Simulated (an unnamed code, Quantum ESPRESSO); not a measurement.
# Ba (Im-3m): electron–phonon coupling with Quantum ESPRESSO

What λ does ph.x give for Ba (Im-3m), and how does it hang on the broadening?

Main program and level: the unnamed code and Quantum ESPRESSO 7.5; DFT PBE, scalar-relativistic, plane waves, PAW, in the first sound run; inputs show where later runs differ.

This is a report of a sequence of runs, with most program output left out.

## 1. Starting point

Symmetry: Im-3m, No. 229, cubic system. Conventional cell: a = 5.013 Å, b = 5.013 Å, c = 5.013 Å, α = 90.00°, β = 90.00°, γ = 90.00°. Nearest to Ba lie 8 Ba at 4.34 Å.

Structure file:

```cif
data_structure
_symmetry_space_group_name_H-M 'Im-3m'
_symmetry_Int_Tables_number 229
_cell_length_a 5.0130
_cell_length_b 5.0130
_cell_length_c 5.0130
_cell_angle_alpha 90.000
_cell_angle_beta 90.000
_cell_angle_gamma 90.000
_cell_volume 125.98
loop_
_atom_site_label
_atom_site_type_symbol
_atom_site_symmetry_multiplicity
_atom_site_Wyckoff_symbol
_atom_site_fract_x
_atom_site_fract_y
_atom_site_fract_z
_atom_site_occupancy
Ba1 Ba 2 a 0.00000 0.00000 0.00000 1
```

## 2. Relaxing cell and atoms

Lattice constant and positions set the bands and the force constants, so the cell is relaxed first.

input.yaml reads:

```yaml
crystal:
  lattice:
    - [-2.5065, 2.5065, 2.5065]
    - [2.5065, -2.5065, 2.5065]
    - [2.5065, 2.5065, -2.5065]
  atoms:
    - { symbol: Ba, position: [0.0, 0.0, 0.0] }
kpoints:
  mp_grid: { grid: [8, 8, 8] }
hamiltonian:
  xc: pbe
scf:
  occupations: { method: gaussian, width: 0.1 }
output:
  forces: true
  stress: true
  eigenvalues: true
relax:
  adjacent_minimum: "off"
  f_tol: 0.005
  max_steps: 80
  cell: { stress_tol: 0.05 }
```

Started as:

```bash
$ dft run input.yaml --threads 4 --pin off --max-ram 8192MiB --backend cpu --events-out ev --progress --plain --runs-dir out
```

Wall time 1 s (4 threads of Intel Xeon 6975P-C (Granite Rapids), shared host); peak memory 0.36 GiB; 2.3 s of CPU time.

Little changed from the start: no atom moved by 0.005 Å and no cell edge by 0.1 %.

This step gave:

```
pressure          : -0.01426 GPa
volume per atom   : 62.99 Å³
metallic on mesh  : yes
gap on the k-mesh : 0 eV
```

The largest force is now zero by symmetry and the largest stress component 0.014 GPa.

## 3. Second program, ground state

ph.x needs a tightly converged ground state on the same k mesh; the cell is that of the step before.

This step: DFT PBE, scalar-relativistic, plane waves, GBRV ultrasoft pseudopotentials (Quantum ESPRESSO 7.5).

pw.in reads:

```
 &control
    calculation='scf',
    prefix='x',
    outdir='./tmp',
    pseudo_dir='./pseudo',
    tprnfor=.true.,
    tstress=.true.,
 /
 &system
    ibrav=0,
    nat=1,
    ntyp=1,
    ecutwfc=45.0,
    ecutrho=360.0,
    occupations='smearing',
    smearing='fd',
    degauss=0.00734986,
    nbnd=12,
 /
 &electrons
    conv_thr=1.0d-11,
    mixing_beta=0.5,
 /
ATOMIC_SPECIES
 Ba    137.3270  Ba.upf
CELL_PARAMETERS angstrom
    -2.506500000    2.506500000    2.506500000
     2.506500000   -2.506500000    2.506500000
     2.506500000    2.506500000   -2.506500000
ATOMIC_POSITIONS crystal
 Ba     0.000000000   0.000000000   0.000000000
K_POINTS automatic
 8 8 8 0 0 0
```

Started as:

```bash
$ OMP_NUM_THREADS=1 mpirun -n 4 pw.x -nk 4 -in pw.in > pw.x.log
```

Numbers from this step:

* pressure: 0.04 GPa

With these potentials, mesh and smearing the cell is at 0.04 GPa.

## 4. Second program, linear response: Fermi–Dirac smearing of 0.1 eV

ph.x gives each mode's frequency and linewidth; λ of a mode follows from Gaussian double-delta sums over the k mesh, here at four widths.

ph.in reads:

```
phonons and couplings
 &inputph
    prefix='x',
    outdir='./tmp',
    tr2_ph=1.0d-15,
    fildyn='x.dyn',
    fildvscf='dvscf',
    ldisp=.true.,
    nq1=2,
    nq2=2,
    nq3=2,
    electron_phonon='simple',
    el_ph_ngauss=0,
    el_ph_sigma=0.00734986,
    el_ph_nsigma=4,
    alpha_mix(1)=0.5,
    amass(1)=137.327,
 /
```

Started as:

```bash
$ OMP_NUM_THREADS=1 mpirun -n 4 ph.x -nk 4 -in ph.in > ph.x.log
```

This step gave:

```
highest frequency, solved or plainly interpolated : 74.13 cm⁻¹
omega log against width                           : 3.28, 3.28, 3.292, 3.409 meV, at widths 0.1 to 0.4 eV
```

As ph.x prints them, no sum rule imposed; at the zone centre the sum is no linewidth. Double-delta sums:

| q1 | q2 | q3 | star | mode | omega (meV) | lambda_q, sigma 0.1 eV | lambda_q, sigma 0.2 eV | lambda_q, sigma 0.3 eV | lambda_q, sigma 0.4 eV | half width at sigma 0.2 (meV) |
| --- | --- | --- | --- | --- | --- | --- | --- | --- | --- | --- |
| 0 | 0 | 0 | 1 | 1 | -0.409 | 0 | 0 | 0 | 0 | 0 |
| 0 | 0 | 0 | 1 | 2 | -0.409 | 0 | 0 | 0 | 0 | 0 |
| 0 | 0 | 0 | 1 | 3 | -0.409 | 0 | 0 | 0 | 0 | 0 |
| 0 | 0 | 0.5 | 6 | 1 | 2.988 | 0.2519 | 0.4232 | 0.5893 | 0.6313 | 0.006576 |
| 0 | 0 | 0.5 | 6 | 2 | 6.427 | 0.0328 | 0.0299 | 0.0389 | 0.0597 | 0.002151 |
| 0 | 0 | 0.5 | 6 | 3 | 9.191 | 1.00e-4 | 0.008 | 0.0228 | 0.038 | 0.001158 |
| 0.5 | 0.5 | 0.5 | 1 | 1 | 9.159 | 0.0026 | 0.0216 | 0.0151 | 0.0156 | 0.003143 |
| 0.5 | 0.5 | 0.5 | 1 | 2 | 9.159 | 0.0026 | 0.0216 | 0.0151 | 0.0156 | 0.003143 |
| 0.5 | 0.5 | 0.5 | 1 | 3 | 9.159 | 0.0026 | 0.0216 | 0.0151 | 0.0156 | 0.003143 |

Mean over the q mesh without its centre; few wavevectors enter, so none of the widths can be taken as converged. The coupling constant λ, lambda by Gaussian width:

| Gaussian width (eV) | coupling constant λ, lambda |
| --- | --- |
| 0.100 | 0.245 |
| 0.200 | 0.405 |
| 0.300 | 0.565 |
| 0.400 | 0.631 |

λ runs from 0.245 at 0.1 eV to 0.631 at 0.4 eV.

## 5. Matrix elements on the k mesh: PseudoDojo files, cutoff 598.65 eV, Fermi–Dirac smearing of 0.1 eV

The exported deformation potentials allow the same Gaussian double-delta sums that other programs print.

This step: DFT PBE, scalar-relativistic, plane waves, PseudoDojo norm-conserving pseudopotentials (unnamed code).

input.yaml reads:

```yaml
crystal:
  lattice:
    - [-2.5065, 2.5065, 2.5065]
    - [2.5065, -2.5065, 2.5065]
    - [2.5065, 2.5065, -2.5065]
  atoms:
    - { symbol: Ba, position: [0.0, 0.0, 0.0] }
kpoints:
  mp_grid: { grid: [6, 6, 6] }
hamiltonian:
  xc: pbe
  pseudopotentials: { kind: nc, accuracy: standard }
scf:
  occupations: { method: fermi_dirac, width: 0.1 }
  n_extra_bands: 10
output:
  eigenvalues: true
basis:
  ecutwfc: 598.65
phonons:
  method: dfpt
  qmesh: [2, 2, 2]
  temperatures: { t_max: 1000, t_step: 50 }
  qpath:
    path:
      - [[0.0, 0.0, 0.0], [0.5, -0.5, 0.5], [0.0, 0.0, 0.5], [0.0, 0.0, 0.0], [0.25, 0.25, 0.25], [0.5, -0.5, 0.5]]
      - [[0.25, 0.25, 0.25], [0.0, 0.0, 0.5]]
    npoints: 10
  electron_phonon_deformation_potentials: { window_half_width: 2.5 }
```

Started as:

```bash
$ dft run input.yaml --threads 4 --pin off --max-ram 8192MiB --backend cpu --events-out ev --progress --plain --runs-dir out
```

Wall time 6.5 s (4 threads); peak memory 0.83 GiB.

Numbers from this step:

| Item | Value |
| --- | --- |
| zero point energy | 0.009261 eV/cell |
| share of imaginary modes in the plain interpolation between solved wavevectors | 0 |
| highest frequency, solved or plainly interpolated | 73.75 cm⁻¹ |
| Debye temperature (second moment) | 97 K |

Allen's double-delta sum on the run's k mesh, delta = exp(-(x/sigma)^2)/(sigma sqrt(pi)); at the zone centre the sum is no linewidth. Double-delta sums:

| q1 | q2 | q3 | star | mode | omega (meV) | lambda_q, sigma 0.05 eV | lambda_q, sigma 0.1 eV | lambda_q, sigma 0.2 eV | lambda_q, sigma 0.3 eV | lambda_q, sigma 0.4 eV | half width at sigma 0.2 (meV) | <D²> at sigma 0.2 ((eV/Å)²) | nesting at sigma 0.2 (1/eV²) |
| --- | --- | --- | --- | --- | --- | --- | --- | --- | --- | --- | --- | --- | --- |
| 0 | 0 | -0.5 | 6 | 1 | 2.604 | 2.40e-4 | 0.4453 | 1.157 | 0.9886 | 0.8655 | 0.02002 | 0.1968 | 1.064 |
| 0 | 0 | -0.5 | 6 | 2 | 6.169 | 0.002579 | 0.116 | 0.1302 | 0.09883 | 0.08991 | 0.01266 | 0.1244 | 1.064 |
| 0 | 0 | -0.5 | 6 | 3 | 9.144 | 5.36e-5 | 0.01163 | 0.01871 | 0.02161 | 0.03384 | 0.003995 | 0.03926 | 1.064 |
| -0.5 | -0.5 | -0.5 | 1 | 1 | 9.029 | 1.89e-21 | 3.19e-10 | 9.02e-4 | 0.009231 | 0.01717 | 1.88e-4 | 0.004652 | 0.4222 |
| -0.5 | -0.5 | -0.5 | 1 | 2 | 9.029 | 1.89e-21 | 3.19e-10 | 9.02e-4 | 0.009231 | 0.01717 | 1.88e-4 | 0.004652 | 0.4222 |
| -0.5 | -0.5 | -0.5 | 1 | 3 | 9.029 | 1.89e-21 | 3.19e-10 | 9.02e-4 | 0.009231 | 0.01717 | 1.88e-4 | 0.004652 | 0.4222 |

Mean over the q mesh without its centre; few wavevectors enter, so none of the widths can be taken as converged. Table of coupling constant λ, lambda by Gaussian width:

| Gaussian width (eV) | coupling constant λ, lambda |
| --- | --- |
| 0.050 | 0.00246 |
| 0.100 | 0.491 |
| 0.200 | 1.12 |
| 0.300 | 0.955 |
| 0.400 | 0.855 |

Among the solved wavevectors the lowest mode, translations apart, is 21 cm⁻¹, so these are real on this k mesh.

## 6. Second program, ground state

This step: DFT PBE, scalar-relativistic, plane waves, PseudoDojo norm-conserving pseudopotentials (Quantum ESPRESSO 7.5).

Edit pw.in of step 3 so:

```diff
@@ -12,4 +12,4 @@
     ntyp=1,
-    ecutwfc=45.0,
-    ecutrho=360.0,
+    ecutwfc=44.0,
+    ecutrho=176.0,
     occupations='smearing',
@@ -32,2 +32,2 @@
 K_POINTS automatic
- 8 8 8 0 0 0
+ 6 6 6 0 0 0
```

Started as:

```bash
$ OMP_NUM_THREADS=1 mpirun -n 4 pw.x -nk 4 -in pw.in > pw.x.log
```

This step gave:

```
pressure : 0.127 GPa
```

With these potentials, mesh and smearing the cell is at 0.13 GPa.

## 7. Second program, linear response: Fermi–Dirac smearing of 0.1 eV (run 2)

ph.in is that of step 4.

Started as:

```bash
$ OMP_NUM_THREADS=1 mpirun -n 4 ph.x -nk 4 -in ph.in > ph.x.log
```

This step gave:

- highest frequency, solved or plainly interpolated: 74.42 cm⁻¹
- omega log against width: 3.233, 2.905, 2.905, 2.974 meV, at widths 0.1 to 0.4 eV

As ph.x prints them, no sum rule imposed; at the zone centre the sum is no linewidth. Double-delta sums:

| q1 | q2 | q3 | star | mode | omega (meV) | lambda_q, sigma 0.1 eV | lambda_q, sigma 0.2 eV | lambda_q, sigma 0.3 eV | lambda_q, sigma 0.4 eV | half width at sigma 0.2 (meV) |
| --- | --- | --- | --- | --- | --- | --- | --- | --- | --- | --- |
| 0 | 0 | 0 | 1 | 1 | 0.3682 | 0 | 0 | 0 | 0 | 1.24e-4 |
| 0 | 0 | 0 | 1 | 2 | 0.3682 | 0 | 0 | 0 | 0 | 1.24e-4 |
| 0 | 0 | 0 | 1 | 3 | 0.3682 | 0 | 0 | 0 | 0 | 1.24e-4 |
| 0 | 0 | 0.5 | 6 | 1 | 2.611 | 0.3924 | 1.135 | 0.9857 | 0.8637 | 0.01952 |
| 0 | 0 | 0.5 | 6 | 2 | 6.199 | 0.1107 | 0.1299 | 0.0988 | 0.0894 | 0.01257 |
| 0 | 0 | 0.5 | 6 | 3 | 9.226 | 0.0112 | 0.019 | 0.0216 | 0.033 | 0.004053 |
| 0.5 | 0.5 | 0.5 | 1 | 1 | 9.107 | 0 | 9.00e-4 | 0.0092 | 0.0169 | 2.07e-4 |
| 0.5 | 0.5 | 0.5 | 1 | 2 | 9.107 | 0 | 9.00e-4 | 0.0092 | 0.0169 | 2.07e-4 |
| 0.5 | 0.5 | 0.5 | 1 | 3 | 9.107 | 0 | 9.00e-4 | 0.0092 | 0.0169 | 2.07e-4 |

Mean over the q mesh without its centre; few wavevectors enter, so none of the widths can be taken as converged. The coupling constant λ, lambda by Gaussian width:

| Gaussian width (eV) | coupling constant λ, lambda |
| --- | --- |
| 0.100 | 0.441 |
| 0.200 | 1.10 |
| 0.300 | 0.952 |
| 0.400 | 0.853 |

λ runs from 0.441 at 0.1 eV to 0.853 at 0.4 eV.

## 8. Summary of results

| Item | Value |
| --- | --- |
| phonon run of the rows without a label of their own | PBE, q 2×2×2, k 6×6×6 |
| coupling λ by Gaussian sums at 0.2 eV, Quantum ESPRESSO, GBRV, cutoff 612 eV, q 2×2×2, k 8×8×8 | 0.405 |
| coupling λ by Gaussian sums at 0.2 eV, the unnamed code, PseudoDojo, cutoff 599 eV, q 2×2×2, k 6×6×6 | 1.12 |
| coupling λ by Gaussian sums at 0.2 eV, Quantum ESPRESSO, PseudoDojo, cutoff 599 eV, q 2×2×2, k 6×6×6 | 1.10 |

**Reading.** Under gradient-corrected functionals ph.x can misplace modes where the density is low; no frozen-phonon run checks these frequencies. With the same potentials, cutoff and meshes the two programs' mean λ differ by at most 11 % over the four widths. In the last run that gave them, λ from the Gaussian sums still varies by a factor of 2.5 between widths of 0.1 and 0.4 eV; these sums hold few wavevectors and leave out the zone centre.

[Logs are printed without paths, hosts, clocks, repeated set-up lines and the standing remarks that a program may print on its own settings, such as how far it seeks lower states.]

[Hosts, paths, dates, database ids (printed as entryN), source tags and the programs' standing remarks are cut or masked in the printed files.]
